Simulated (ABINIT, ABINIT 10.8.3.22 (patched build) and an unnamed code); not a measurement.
## LiF (P6_3mc): one GW calculation in two programs

Aim: repeat a many-body step on LiF (P6_3mc) in a second program.

Method: LDA and many-body steps on it, plane waves, in ABINIT 10.8.3.22 (patched build) and the unnamed code.

**1. Starting point**

Symmetry: P6_3mc, No. 186, hexagonal system. The conventional cell has a = 3.061 Å, b = 3.061 Å, c = 4.807 Å, α = 90.00°, β = 90.00°, γ = 120.00°. Nearest to Li lie 4 F at 1.85 to 1.86 Å. Nearest to F lie 4 Li at 1.85 to 1.86 Å. Farther neighbours and most contacts between anions are not listed.

The cell and positions are those that the Materials Project relaxed with its own functionals (PBE, PBE+U or r2SCAN), kept fixed. This is not the form that LiF usually takes at ambient conditions.

**2. Empty states on the mesh, 3×3×2 mesh, 79 bands**

This step: ABINIT 10.8.3.22 (patched build); DFT, LDA, plane waves, norm-conserving pseudopotentials.

The sums over transitions need many empty states on a uniform mesh; this step solves for them.

Contents of run.abi:

```
acell 3*1.0 Angstrom
rprim 
  3.060939817494 -0.000000000024 0.000000000000
  -1.530469908727 2.650851641417 0.000000000000
  0.000000000000 0.000000000000 4.807324570000
ntypat 2
znucl 3 9
natom 4
typat 1 1 2 2
xred 
  0.333333333333 0.666666666667 0.381154260000
  0.666666666667 0.333333333333 0.881154260000
  0.333333333333 0.666666666667 0.993843740000
  0.666666666667 0.333333333333 0.493843740000
pp_dirpath "pseudos"
pseudos "Li.upf, F.upf"
ecut 36
ngkpt 3 3 2
nshiftk 1
shiftk 0 0 0
kptopt 1
chksymbreak 0
iscf -2
irdden 1
istwfk *1
nband 79
nbdbuf 6
tolwfr 1e-09
nstep 60
prtvol 0
indata_prefix "in"
outdata_prefix "out"
tmpdata_prefix "tmp"
```

The run is started by

```console
$ abinit run.abi > log
```

Numbers of over 12 decimals in the logs are rounded to 6 here.

Log:

```text
.Version 10.8.3.22 of ABINIT. v10.8.2 released Aug 2026.

 Symmetries : space group P6_3 m c (#186); Bravais hP (primitive hexag.)
[... echo of the input left out ...]
== DATASET  1 ==================================================================
-   mpi_nproc: 1, omp_nthreads: -1 (-1 if OMP is not activated)

--- !DatasetInfo
iteration_state: {dtset: 1, }
dimensions: {natom: 4, nkpt: 6, mband: 79, nsppol: 1, nspinor: 1, nspden: 1, mpw: 2730, }
cutoff_energies: {ecut:  36.0, pawecutdg:  -1.0, }
[...]
2.32264    2.41494    2.41925    2.41925    2.45998    2.53575    2.53575    2.58187
   2.58187    2.60987    2.62481    2.62481    2.72038    2.72332    2.73037    2.73037
   2.77628    2.77628    2.79832    2.79832    2.88181    2.88185    2.90037
 prteigrs : prtvol=0 or 1, do not print more k-points.

== END DATASET(S) ==============================================================
================================================================================

 -outvars: echo values of variables after computation  --------
            nband          79
             nkpt           6
          spgroup         186
 [... the other variables as echoed above ...]

 Calculation completed.
```

Elapsed: 34 s, on 1 MPI rank of Intel Xeon Platinum 8259CL at 2.50GHz (Skylake/Cascade Lake), shared host; peak memory 0.08 GiB.

This step gave:

```
gap                                                           : 7.629 eV
k of the valence top                                          : 0, 0, 0
k of the conduction bottom                                    : 0, 0, 0
least direct gap                                              : 7.629 eV
k points computed                                             : 6
lowest point of the top converged band, above the valence top : 76.2283 eV
```

On this mesh the gap is 7.629 eV.

The density comes from a self-consistent run that is not shown.

**3. Screening, 3×3×2 mesh, 35 bands, screening to 114.3 eV**

The RPA dielectric matrix is built and inverted for each q.

This step: RPA screening on LDA, plane waves, norm-conserving pseudopotentials.

Changes to run.abi since step 2:

```diff
@@ -22,10 +22,11 @@
 chksymbreak 0
-iscf -2
-irdden 1
 istwfk *1
-nband 79
-nbdbuf 6
-tolwfr 1e-09
-nstep 60
-prtvol 0
+occopt 1
+irdwfk 1
+optdriver 3
+nband 35
+ecuteps 4.2
+inclvkb 2
+awtr 1
+symchi 1
 indata_prefix "in"
```

The run is started by

```console
$ abinit run.abi > log
```

Log:

```text
.Version 10.8.3.22 of ABINIT. v10.8.2 released Aug 2026.

 Symmetries : space group P6_3 m c (#186); Bravais hP (primitive hexag.)
[... echo of the input left out ...]
== DATASET  1 ==================================================================
-   mpi_nproc: 1, omp_nthreads: -1 (-1 if OMP is not activated)

--- !DatasetInfo
iteration_state: {dtset: 1, }
dimensions: {natom: 4, nkpt: 6, mband: 35, nsppol: 1, nspinor: 1, nspden: 1, mpw: 2730, }
cutoff_energies: {ecut:  36.0, pawecutdg:  -1.0, }
electrons: {nelect:   2.00000000E+01, charge:   0.00000000E+00, occopt:   1.00000000E+00, tsmear:   1.00000000E-02, }

 SCREENING: Calculation of the susceptibility and dielectric matrices

 Based on a program developped by R.W. Godby, V. Olevano, G. Onida, and L. Reining.
 Incorporated in ABINIT by V. Olevano, G.-M. Rignanese, and M. Torrent.
.Using double precision arithmetic ; gwpc =  8

[... cell and pseudopotentials left out ...]
--------------------------------------------------------------------------------

 ==== K-mesh for the wavefunctions ====
 Number of points in the irreducible wedge :     6
[... list of points left out ...]
 Together with 12 symmetry operations and time-reversal symmetry
 yields    18 points in the full Brillouin Zone.

 ==== Q-mesh for the screening function ====
 Number of points in the irreducible wedge :     6
[... list of points left out ...]
 Together with 12 symmetry operations and time-reversal symmetry
 yields    18 points in the full Brillouin Zone.

 setmesh: FFT mesh size selected  =    20x   20x   36
          total number of points  =        14400

 vcoul_init : cutoff-mode = AUXILIARY_FUNCTION
 q-points for optical limit:   1
     1)      0.000010    0.000020    0.000030

- screening: taking advantage of time-reversal symmetry
- Maximum band index for partially occupied states nbvw = 10
- Remaining bands to be divided among processors   nbcw = 25
- Number of bands treated by each node ~25

 Number of electrons calculated from density =   20.0000; Expected =   20.0000
 average of density, n =  0.075978
 r_s =    1.4647
 omega_plasma =   26.5889 [eV]

 calculating chi0 at frequencies [eV] :
  1    0.000000E+00    0.000000E+00
  2    0.000000E+00    2.658891E+01

--------------------------------------------------------------------------------
  q-point number  1        q = ( 0.000000, 0.000000, 0.000000) [r.l.u.]
--------------------------------------------------------------------------------
[... chi0 elements left out ...]
 For q-point:  0.000010 0.000020 0.000030
  dielectric constant =   1.8577
  dielectric constant without local fields =   1.9371

  Average fulfillment of the sum rule on Im[epsilon] for q-point    1 :     32.74  [%]
[... wings left out ...]
  q-point number  2        q = ( 0.333333, 0.000000, 0.000000) [r.l.u.]
--------------------------------------------------------------------------------
[... chi0 elements left out ...]
  Average fulfillment of the sum rule on Im[epsilon] for q-point    2 :     40.65  [%]

 [... 4 further q-points ...]
```

Elapsed: 7.1 s, on 1 MPI rank; peak memory 0.12 GiB.

Numbers from this step:

| Quantity | Value |
| --- | --- |
| ε∞ with local fields, on this mesh, along the program's q direction | 1.858 |
| the same without local fields | 1.937 |
| plasma frequency | 26.59 eV |
| plane waves in the screening matrix | 111 |

Local fields lower ε∞ by 4 %. On a Γ-centred mesh this coarse the value itself is usually too large, while a short band sum pulls it down.

**4. ABINIT, norm-conserving, Godby-Needs plasmon pole**

The self-energy is evaluated for the states that the input lists, and the levels follow from it, in one-shot runs by the linearised quasiparticle equation.

This step: G0W0 on LDA, plane waves, norm-conserving pseudopotentials.

Changes to run.abi since step 3:

```diff
@@ -25,8 +25,15 @@
 irdwfk 1
-optdriver 3
+optdriver 4
 nband 35
+gwcalctyp 0
+ecutsigx 36
+symsigma 1
+nkptgw 1
+kptgw 
+  0.0000000000 0.0000000000 0.0000000000
+bdgw 
+  8 12
 ecuteps 4.2
-inclvkb 2
-awtr 1
-symchi 1
+irdscr 1
+ppmodel 1
 indata_prefix "in"
```

The run is started by

```console
$ abinit run.abi > log
```

Log:

```text
.Version 10.8.3.22 of ABINIT. v10.8.2 released Aug 2026.

 Symmetries : space group P6_3 m c (#186); Bravais hP (primitive hexag.)
[... echo of the input left out ...]
== DATASET  1 ==================================================================
-   mpi_nproc: 1, omp_nthreads: -1 (-1 if OMP is not activated)

--- !DatasetInfo
iteration_state: {dtset: 1, }
dimensions: {natom: 4, nkpt: 6, mband: 35, nsppol: 1, nspinor: 1, nspden: 1, mpw: 2730, }
cutoff_energies: {ecut:  36.0, pawecutdg:  -1.0, }
electrons: {nelect:   2.00000000E+01, charge:   0.00000000E+00, occopt:   1.00000000E+00, tsmear:   1.00000000E-02, }

 SIGMA: Calculation of the GW corrections

 Based on a program developped by R.W. Godby, V. Olevano, G. Onida, and L. Reining.
 Incorporated in ABINIT by V. Olevano, G.-M. Rignanese, and M. Torrent.
.Using double precision arithmetic ; gwpc =  8

[... cell and pseudopotentials left out ...]
--------------------------------------------------------------------------------

 ==== K-mesh for the wavefunctions ====
 Number of points in the irreducible wedge :     6
[... list of points left out ...]
 Together with 12 symmetry operations and time-reversal symmetry
 yields    18 points in the full Brillouin Zone.

 ==== Q-mesh for screening function ====
 Number of points in the irreducible wedge :     6
[... list of points left out ...]
 Together with 12 symmetry operations and time-reversal symmetry
 yields    18 points in the full Brillouin Zone.

 vcoul_init : cutoff-mode = AUXILIARY_FUNCTION
 q-points for optical limit:   1
     1)      0.000010    0.000020    0.000030
 setmesh: FFT mesh size selected  =    27x   27x   50
          total number of points  =        36450

 Number of electrons calculated from density =   20.0000; Expected =   20.0000
 average of density, n =  0.075978
 r_s =    1.4647
 omega_plasma =   26.5889 [eV]

 === KS Band Gaps ===
  >>>> For spin  1
   Minimum direct gap =   7.6288 [eV], located at k-point      :   0.0000  0.0000  0.0000
   Fundamental gap    =   7.6288 [eV], Top of valence bands at :   0.0000  0.0000  0.0000
                                       Bottom of conduction at :   0.0000  0.0000  0.0000
 SIGMA fundamental parameters:
 PLASMON POLE MODEL  1
 number of plane-waves for SigmaX                 2719
 number of plane-waves for SigmaC and W            111
 number of plane-waves for wavefunctions          2719
 number of bands                                    35
 number of independent spin polarizations            1
 number of spinorial components                      1
 number of k-points in IBZ                           6
 number of q-points in IBZ                           6
 number of symmetry operations                      12
 number of k-points in BZ                           18
 number of q-points in BZ                           18
 number of frequencies for dSigma/dE                 9
 frequency step for dSigma/dE [eV]                0.25
 number of omega for Sigma on real axis              0
 max omega for Sigma on real axis  [eV]           0.00
 zcut for avoiding poles [eV]                     0.10

 EPSILON^-1 parameters (SCR file):
 dimension of the eps^-1 matrix on file            111
 dimension of the eps^-1 matrix used               111
 number of plane-waves for wavefunctions          2719
 number of bands                                    35
 number of q-points in IBZ                           6
 number of frequencies                               2
 number of real frequencies                          1
 number of imag frequencies                          1

 matrix elements of self-energy operator (all in [eV])

 Perturbative Calculation

--- !SelfEnergy_ee
iteration_state: {dtset: 1, }
kpoint     : [   0.000,    0.000,    0.000, ]
spin       : 1
KS_gap     :    7.629
QP_gap     :   12.226
Delta_QP_KS:    4.597
data: !SigmaeeData |
     Band     E0 <VxcDFT>   SigX SigC(E0)      Z dSigC/dE  Sig(E)    E-E0       E
        8  -2.904 -22.386 -30.091   4.774   0.826  -0.210 -24.809  -2.423  -5.326
        9  -2.904 -22.386 -30.091   4.774   0.826  -0.210 -24.809  -2.423  -5.326
       10  -2.751 -22.530 -30.170   4.807   0.826  -0.211 -24.870  -2.340  -5.091
       11   4.878  -9.847  -4.920  -2.420   0.900  -0.111  -7.591   2.257   7.134
       12   9.090 -12.247  -6.707  -2.269   0.885  -0.130  -9.352   2.894  11.984

== END DATASET(S) ==============================================================
================================================================================

 -outvars: echo values of variables after computation  --------
           etotal      0.0000000000E+00
            nband          35
             nkpt           6
          spgroup         186
 [... the other variables as echoed above ...]

 Calculation completed.
```

The job ended after 3.3 s (1 MPI rank; peak memory 0.12 GiB).

Numbers from this step:

```
G0W0 gap on the points computed              : 12.23 eV
starting gap on the mesh                     : 7.629 eV
k of the valence top                         : 0, 0, 0
k of the conduction bottom                   : 0, 0, 0
Z at the valence top                         : 0.826
Z at the conduction bottom                   : 0.9
least direct G0W0 gap on the computed points : 12.23 eV
```

The gap on the mesh goes from 7.63 eV to 12.23 eV, a correction of +4.60 eV.

**5. Screening, 3×3×2 mesh, 35 bands, screening to 114.3 eV**

This step: RPA screening on LDA, plane waves, norm-conserving pseudopotentials.

Changes to run.abi since step 4:

```diff
@@ -25,15 +25,14 @@
 irdwfk 1
-optdriver 4
+optdriver 3
 nband 35
-gwcalctyp 0
-ecutsigx 36
-symsigma 1
-nkptgw 1
-kptgw 
-  0.0000000000 0.0000000000 0.0000000000
-bdgw 
-  8 12
 ecuteps 4.2
-irdscr 1
-ppmodel 1
+inclvkb 2
+awtr 1
+symchi 1
+gwcalctyp 2
+nfreqre 16
+freqremax 40 eV
+nfreqim 8
+spmeth 1
+nomegasf 120
 indata_prefix "in"
```

The run is started by

```console
$ abinit run.abi > log
```

Log:

```text
.Version 10.8.3.22 of ABINIT. v10.8.2 released Aug 2026.

 Symmetries : space group P6_3 m c (#186); Bravais hP (primitive hexag.)
[... echo of the input left out ...]
== DATASET  1 ==================================================================
-   mpi_nproc: 1, omp_nthreads: -1 (-1 if OMP is not activated)

--- !DatasetInfo
iteration_state: {dtset: 1, }
dimensions: {natom: 4, nkpt: 6, mband: 35, nsppol: 1, nspinor: 1, nspden: 1, mpw: 2730, }
cutoff_energies: {ecut:  36.0, pawecutdg:  -1.0, }
electrons: {nelect:   2.00000000E+01, charge:   0.00000000E+00, occopt:   1.00000000E+00, tsmear:   1.00000000E-02, }

 SCREENING: Calculation of the susceptibility and dielectric matrices

 Based on a program developped by R.W. Godby, V. Olevano, G. Onida, and L. Reining.
 Incorporated in ABINIT by V. Olevano, G.-M. Rignanese, and M. Torrent.
.Using double precision arithmetic ; gwpc =  8

[... cell and pseudopotentials left out ...]
--------------------------------------------------------------------------------

 ==== K-mesh for the wavefunctions ====
 Number of points in the irreducible wedge :     6
[... list of points left out ...]
 Together with 12 symmetry operations and time-reversal symmetry
 yields    18 points in the full Brillouin Zone.

 ==== Q-mesh for the screening function ====
 Number of points in the irreducible wedge :     6
[... list of points left out ...]
 Together with 12 symmetry operations and time-reversal symmetry
 yields    18 points in the full Brillouin Zone.

 setmesh: FFT mesh size selected  =    20x   20x   36
          total number of points  =        14400

 vcoul_init : cutoff-mode = AUXILIARY_FUNCTION
 q-points for optical limit:   1
     1)      0.000010    0.000020    0.000030

- screening: taking advantage of time-reversal symmetry
- Maximum band index for partially occupied states nbvw = 10
- Remaining bands to be divided among processors   nbcw = 25
- Number of bands treated by each node ~25

 Number of electrons calculated from density =   20.0000; Expected =   20.0000
 average of density, n =  0.075978
 r_s =    1.4647
 omega_plasma =   26.5889 [eV]

 calculating chi0 at frequencies [eV] :
  1    0.000000E+00    0.000000E+00
  2    2.666667E+00    0.000000E+00
  3    5.333333E+00    0.000000E+00
[...]
23    0.000000E+00    6.771732E+01
 24    0.000000E+00    9.534672E+01

--------------------------------------------------------------------------------
  q-point number  1        q = ( 0.000000, 0.000000, 0.000000) [r.l.u.]
--------------------------------------------------------------------------------
[... chi0 elements left out ...]
  [... further frequencies ...]

 No. of calculated frequencies >  15, stop printing
 For q-point:  0.000010 0.000020 0.000030
  dielectric constant =   1.8583
  dielectric constant without local fields =   1.9378

  Average fulfillment of the sum rule on Im[epsilon] for q-point    1 :     32.74  [%]
[... wings left out ...]
  q-point number  2        q = ( 0.333333, 0.000000, 0.000000) [r.l.u.]
--------------------------------------------------------------------------------
[... chi0 elements left out ...]
  [... further frequencies ...]

 No. of calculated frequencies >  15, stop printing
  Average fulfillment of the sum rule on Im[epsilon] for q-point    2 :     40.65  [%]

 [... 4 further q-points ...]
```

Wall time 7.9 s (1 MPI rank); peak memory 0.15 GiB.

Numbers from this step:

| Quantity | Value |
| --- | --- |
| ε∞ with local fields, on this mesh, along the program's q direction | 1.858 |
| the same without local fields | 1.938 |
| plasma frequency | 26.59 eV |
| plane waves in the screening matrix | 111 |

(Continued in part 2 of 2.)

[Paths, hosts, dates, memory and timing lines, banners, echoed tables and standing remarks are left out of the program output.]

[Logs are printed without paths, hosts, clocks, repeated set-up lines and the standing remarks that a program may print on its own settings, such as how far it seeks lower states.]

[Runs of the session that timed out or met a known fault of the program may be left out.]

[Hosts, paths, dates, database ids (printed as entryN), source tags and the programs' standing remarks are cut or masked in the printed files.]

[G0W0 gaps are taken among the corrected bands and points alone; a level outside them can change the order at an edge.]

[Where the unnamed code stands beside ABINIT at settings called matched, ABINIT's density can come from a denser mesh and the files from another edition; pairs whose starting gaps differed by over 0.03 eV were left out, so agreement reads better than it is.]
